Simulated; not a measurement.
# In2O3 (R-3c): S_O, q = 0, part 2 of 2

Wanted: the geometry of S_O at charge 0 in In2O3 (R-3c), and the states that it brings. We take a cell of 80 host atoms with 1 O taken out and 1 S put in.

Plane-wave PAW DFT, r2SCAN; relaxation and single points of a defect supercell.

So far: The structure; Relaxation, r2SCAN.

**3. Levels and charges at this geometry**

Level of this step: plane-wave PAW DFT, r2SCAN; single point of a neutral defect supercell on the structure relaxed with r2SCAN; PAW set soft_1.

Defect states can disperse in a cell of this size, so the energy is taken again at a 2×2×2 shifted mesh, on the relaxed structure. This run also reports how far each state near the gap is spread.

The sampling is now a 2×2×2 shifted mesh.

Input file q0.point/input.yaml:

```yaml
crystal:
  checkpoint: "../q0.relax.run"
  host: checkpoint
basis:
  ecutwfc: 500
  xc_grid: 2
hamiltonian:
  xc: r2scan
  pseudopotentials: { kind: paw, paw: { folder: soft_1 } }
kpoints:
  mp_grid: { grid: [2, 2, 2], shift: [0.5, 0.5, 0.5] }
scf:
  occupations: { method: fermi_dirac, width: 0.01 }
  max_iter: 100
output:
  forces: true
  eigenvalues: true
  charged_corrections:
    epsilon: [5.22, 5.22, 4.98]
    static_epsilon: [12.14, 12.14, 15.15]
    defect_position: [0.523294, 0.375, 0.726706]
  eigenstates: { localisation: true }
  populations: true
  band_densities: [{ bands: [v1, v1] }, { bands: [c1, c1] }]
  write_density: true
  write_potential: true
  volumetric_format: npy
checkpoint:
  read: "../q0.relax.run"
  write: "../q0.point.run"
  compress: false
  write_wavefunctions: false
  write_every: 100000
```

Started as:

```bash
dft run input.yaml --threads 8 --pin off --max-ram 15073MiB --backend cpu --events-out ev --progress --plain --runs-dir out
```

Numbers of over 12 decimals in the logs are rounded to 6 here.

Output:

```text
[...]
crystal.checkpoint: the structure is that of <dir>, a `relax` run, at its step 5: its result, under r2scan at a charge of 0 e; 80 atoms read, 0 with a starting moment; crystal.structure_sha256 for this input is
[...]
Crystal: 80 atoms, lattice volume = 1020.616 Å³
Basis set: ecut = 500 eV, 25859 PW (Γ), exchange–correlation on 180×180×180 points (8 copies of the dense FFT grid, shifted against one another)
Bands: 432, of which v1, the nominal top of the filled ones, is band 352 counted from 1 (351 counted from 0)
Symmetry: 1 space group operations
[...]
k-points: 4 of 8 (time reversal used)
[...]
Stability of the state it starts from, as read at its close in the unpolarized treatment: not read negative (Ritz values of 1 − χ₀K, real part plus size of imaginary part, from 1.2 to 1.5, by its mixing steps under no symmetry)
[...]
SCF iter   7: F=-207229.995422 eV  HF=-207229.995422 eV  |F-HF|=1.40e-8  |Δ(HF+E_count)|=   2.83e-8  Δρ=1.57e-6  dr2=2.30e-8  dr2_τ=2.26e-9  ethr=1.42e-11  ⟨swp⟩=9.0  Hψ=10307  notcnv=0
SCF 1 converged in 7 iterations: F = -207229.995422 eV  dr2 = 2.30e-8
[...]
SCF converged after 7 iterations
Free energy (F): -207229.995422 eV
[...]
Internal energy: -207229.995422 eV  (E = F + TS)
E sigma→0 (E₀):  -207229.995422 eV
Fermi energy:    9.988237 eV
[...]
--- Forces (eV/Å), atoms counted from 1 ---
  atom   1  In     0.00024605    -0.00086868     0.00025647
  atom   2  In     0.00137969    -0.00271824    -0.00055873
  [... 3 atoms left out ...]
  atom   6  O     -0.01430270     0.02854465     0.00318190
  [... 4 atoms left out ...]
  atom  11  In     0.00736867     0.01355802    -0.00493973
  atom  12  In     0.01039969     0.01235505     0.00405928
  [... 5 atoms left out ...]
  atom  18  O      0.01488273     0.01387975    -0.00930604
  atom  19  O     -0.02422315    -0.00458689    -0.00206208
  [... 17 atoms left out ...]
  atom  37  O      0.03214657     0.00167661    -0.00402752
  atom  38  O      0.00334647     0.01810041     0.00912915
  [... 14 atoms left out ...]
  atom  53  In     0.00333980    -0.00097124    -0.00904619
  [... 1 atom left out ...]
  atom  55  S     -0.02207717    -0.03919305    -0.00105379
  [... 18 atoms left out ...]
  atom  74  In    -0.00211587     0.00144021     0.01199485
  [... 6 atoms left out ...]
  max |Σ_I F_I| component: 1.30e-4 eV/Å
--- Band table (eV) ---
[...]
[... further k-points left out ...]
--- Löwdin populations: 80 sites ---
  site symbol       q [e]
     0     In     11.7387
     1     In     11.7413
  [... 3 atoms left out ...]
     5      O      6.7911
  [... 4 atoms left out ...]
    10     In     11.8303
    11     In     11.8304
  [... 5 atoms left out ...]
    17      O      6.7908
    18      O      6.7842
  [... 17 atoms left out ...]
    36      O      6.7911
    37      O      6.7908
  [... 14 atoms left out ...]
    52     In     11.8712
  [... 1 atom left out ...]
    54      S      6.2455
  [... 18 atoms left out ...]
    73     In     11.8712
  [... 6 atoms left out ...]
  spilling = 0.003729 (of n_electrons = 704.000000)
--- Band densities, each state counted as filled ---
  window                                       electrons  max residual (eV)  cut levels
  bands: [v1, v1]                               2.000000             1.4e-9           0
  bands: [c1, c1]                               2.000000             7.7e-5           0
```

It took 1.7 min on 8 threads of AMD EPYC 7R32 (Zen 2), shared host; peak memory 9.8 GiB.

Reading the cycles: dr2 is the Hartree energy of the density residual (eV), the measure of convergence; HF is the Harris–Foulkes estimate of the energy, which meets the free energy F at convergence.

Under r2SCAN at a 2×2×2 shifted mesh the largest force component on this structure is 0.04 eV/Å.

From eigenstates.tsv, first k-point; energies on the run's zero. The participation number counts the atoms that a state is spread over, of 80; bands count from 0.

| spin | band | energy (eV) | occupation | participation | largest share on | share |
| --- | --- | --- | --- | --- | --- | --- |
| both | 346 | 8.553 | 2.00 | 45.2 | O57 | 0.03 |
| both | 347 | 8.571 | 2.00 | 37.4 | O6 | 0.05 |
| both | 348 | 8.585 | 2.00 | 37.3 | O59 | 0.05 |
| both | 349 | 8.834 | 2.00 | 12.9 | S55 | 0.23 |
| both | 350 | 8.976 | 2.00 | 9.3 | S55 | 0.29 |
| both | 351 | 9.008 | 2.00 | 6.1 | S55 | 0.38 |
| both | 352 | 10.947 | 0.00 | 79.5 | In2 | 0.01 |
| both | 353 | 12.759 | 0.00 | 79.4 | O35 | 0.01 |
| both | 354 | 13.995 | 0.00 | 70.2 | In12 | 0.02 |
| both | 355 | 14.019 | 0.00 | 73.0 | O29 | 0.02 |
| both | 356 | 14.057 | 0.00 | 75.2 | O5 | 0.02 |

Under r2SCAN at the first k-point of a 2×2×2 shifted mesh, the highest filled state is spread over 6 of 80 atoms, and the lowest empty one, 1.94 eV above it, is spread over 79 of 80 atoms.

Löwdin populations of the atoms near the centre, and their excess over far atoms of the same element, which can also hold differences between inequivalent host sites (the log counts sites from 0):

| atom | distance from the centre (Å) | electrons | excess |
| --- | --- | --- | --- |
| S55 | 0.13 | 6.245 | - |
| In11 | 2.39 | 11.830 | 0.091 |
| In12 | 2.39 | 11.830 | 0.091 |
| In74 | 2.43 | 11.871 | 0.132 |
| In53 | 2.43 | 11.871 | 0.132 |
| O37 | 2.87 | 6.791 | 0.005 |
| O6 | 2.87 | 6.791 | 0.005 |
| O38 | 3.02 | 6.791 | 0.004 |

Smooth density of the highest filled band in the bc plane at fractional x = 0.523, through the centre, with atoms of O and In and S within 0.45 Å of it.

Ten steps, logarithmic in the rise over the least value, from '0' (0.00 Å⁻³) to '9' (0.30 Å⁻³), each cell a mean:
```
000000000111000000000000000000000
000000000000000000000000000000000
000000001232100000000000000000000
110000001356542001100000000000001
232121001257876301331210000011001
245343113556898631353432001334310
023323103688777641133232101455520
001101101479985432000011100133110
000000000247887520000000000001000
000000000013566531000000000000000
000000000110123331001000000000000
000000000011000111000000000000000
000000000000000000000000000000000
000000000000000000000000000000000
000000000000000000000000000000000
000000000000000000000000000000000
001210000001100000000000000000000
000232000002320000000000000000000
000021000002430000000000000011100
000000000001220000000000000000000
000000000000000000000000000000000
000000000000000000000000000000000
000000000000000000000000000000000
000000000110000000000000000000000
```
Columns run along b (11.6 Å), rows up along c (11.6 Å). Atoms in or near the plane, at fractional coordinates: O at (0.13, 0.27), O at (0.12, 0.77), O at (0.62, 0.28), O at (0.63, 0.77), In at (0.07, 0.07), O at (0.38, 0.23), In at (0.07, 0.57), S at (0.37, 0.71), In at (0.57, 0.08), O at (0.88, 0.23), O at (0.87, 0.73).

Smooth density of the lowest empty band in the bc plane at fractional x = 0.523, through the centre, with atoms of O and In and S within 0.45 Å of it.

Ten even steps from '0' (0.02 × 1e-2 Å⁻³) to '9' (2.79 × 1e-2 Å⁻³), each cell a mean:
```
000000000000000000000000000000000
000000000000000000000000000000000
000000000000000000000000000000100
000000000000000000000000000000100
001000000011000000011000000000000
001210000022210000013200000252000
000110000011111000001100000179400
000000000001112100000000000014300
000000000000011000000000000000000
100000000000000000000000000000000
110001000000000000000000000000000
011101000000000000000001000000000
000000000000000000000000000000000
000000000000011000000000000000000
000000000000111100000000000001110
000000000000011100000000000000110
000100000000000000010000000000000
001320000014510000033100000253000
000121000003981000001100000179400
010000000000242001100000000013310
010100000000000000000000000000000
100001000000000001000100000000000
111001100000000001100010000000000
011111100000000000111110000000000
```
Columns run along b (11.6 Å), rows up along c (11.6 Å). Atoms in or near the plane, at fractional coordinates: O at (0.13, 0.27), O at (0.12, 0.77), O at (0.62, 0.28), O at (0.63, 0.77), In at (0.07, 0.07), O at (0.38, 0.23), In at (0.07, 0.57), S at (0.37, 0.71), In at (0.57, 0.08), O at (0.88, 0.23), O at (0.87, 0.73).

Electrostatic potential energy in the bc plane at fractional x = 0.523, through the centre, with atoms of O and In and S within 0.45 Å of it. With pseudopotentials it is smooth inside the atoms' cores, unlike the true potential.

Ten even steps from '0' (-26 eV) to '9' (15 eV), each cell a mean:
```
999887889987788999998888998777899
999999999987557899999999998754689
999999999998645789999999999853468
999999999998876789999999999986568
985689999865678899846899999778888
983038999720026899820389997102799
887426999840001689974369998400179
656789999984100478778899999962268
311268999999754676324689999999887
400015899999999987200148999999998
741003799999999998510016899999999
986334789989999999863225889999999
999877899887788999998767888888899
999999999975446899999999998765689
999999999987434789999999999864468
999999999998765789999999999987667
996589999986788889646899999778888
995126999940048999710489898202699
888525898971004888874479888400179
656788999998423775568899999962158
411258999999999862013799999999888
510015899999999973000269999999998
851002689999999997300148999999999
986423689999999999854358999899999
```
Columns run along b (11.6 Å; values clipped at the 3rd and 97th percentile), rows up along c (11.6 Å). Atoms in or near the plane, at fractional coordinates: O at (0.13, 0.27), O at (0.12, 0.77), O at (0.62, 0.28), O at (0.63, 0.77), In at (0.07, 0.07), O at (0.38, 0.23), In at (0.07, 0.57), S at (0.37, 0.71), In at (0.57, 0.08), O at (0.88, 0.23), O at (0.87, 0.73).

From the caveats of place-levels on the r2SCAN run of this state at a 2×2×2 shifted mesh, each cut to its opening words:

- charge 0: its displacements don't fall off away from the defect: farther atoms stand 0.015 Å off the host's places

**4. What came out**

| Quantity | Value |
| --- | --- |
| charge | 0 |
| total moment | none, the run has no spin polarisation |
| energy gained in the first finished relaxation of this state as set up | 4.02 eV, from the randomly displaced start |
| largest displacement from the ideal sites | 0.30 Å |
| neighbours of S55 | In 2.36, In 2.36, In 2.48, In 2.48, O 2.99, O 2.99, O 3.04, O 3.04 Å |
| move of S55 off its site | 0.14 Å |
| highest filled state at the first k-point | spread over 6 of 80 atoms |
| lowest empty state at the first k-point | 1.94 eV above it, spread over 79 of 80 atoms |

In words: At charge 0 the cell relaxes by 4.02 eV from its start (a figure that depends in part on that start) in its first finished relaxation; after the last one (r2SCAN) atoms stand up to 0.30 Å from the ideal sites; at the first k-point the highest filled state is spread over 6 of 80 atoms and the lowest empty one lies 1.94 eV above it. place-levels (r2SCAN) holds charge 0 at 0 μB, and puts (+1/0) at 0.31 eV and (0/−1) at 1.82 eV (with band filling) above the valence top, with a gap of 1.80 eV. The energy fell by 4.019 eV from the randomly displaced start; against the sites as typed, In74 ends farthest off, by 0.30 Å, once the mean shift is taken out. What this leaves open: r2SCAN makes the gap too small and tends to spread out bound carriers; spin–orbit coupling, which can matter with heavy atoms, is left out.

[Logs are printed without paths, hosts, clocks, repeated set-up lines and the standing remarks that a program may print on its own settings, such as how far it seeks lower states.]

[Hosts, paths, dates, database ids (printed as entryN), source tags and the programs' standing remarks are cut or masked in the printed files.]

[A defect's name tells the site on which it was built; relaxed atoms can leave that site.]

[For some hosts the program warned that the k-mesh of the response run may be too coarse for force constants and the static dielectric constant; such warnings are not shown here.]
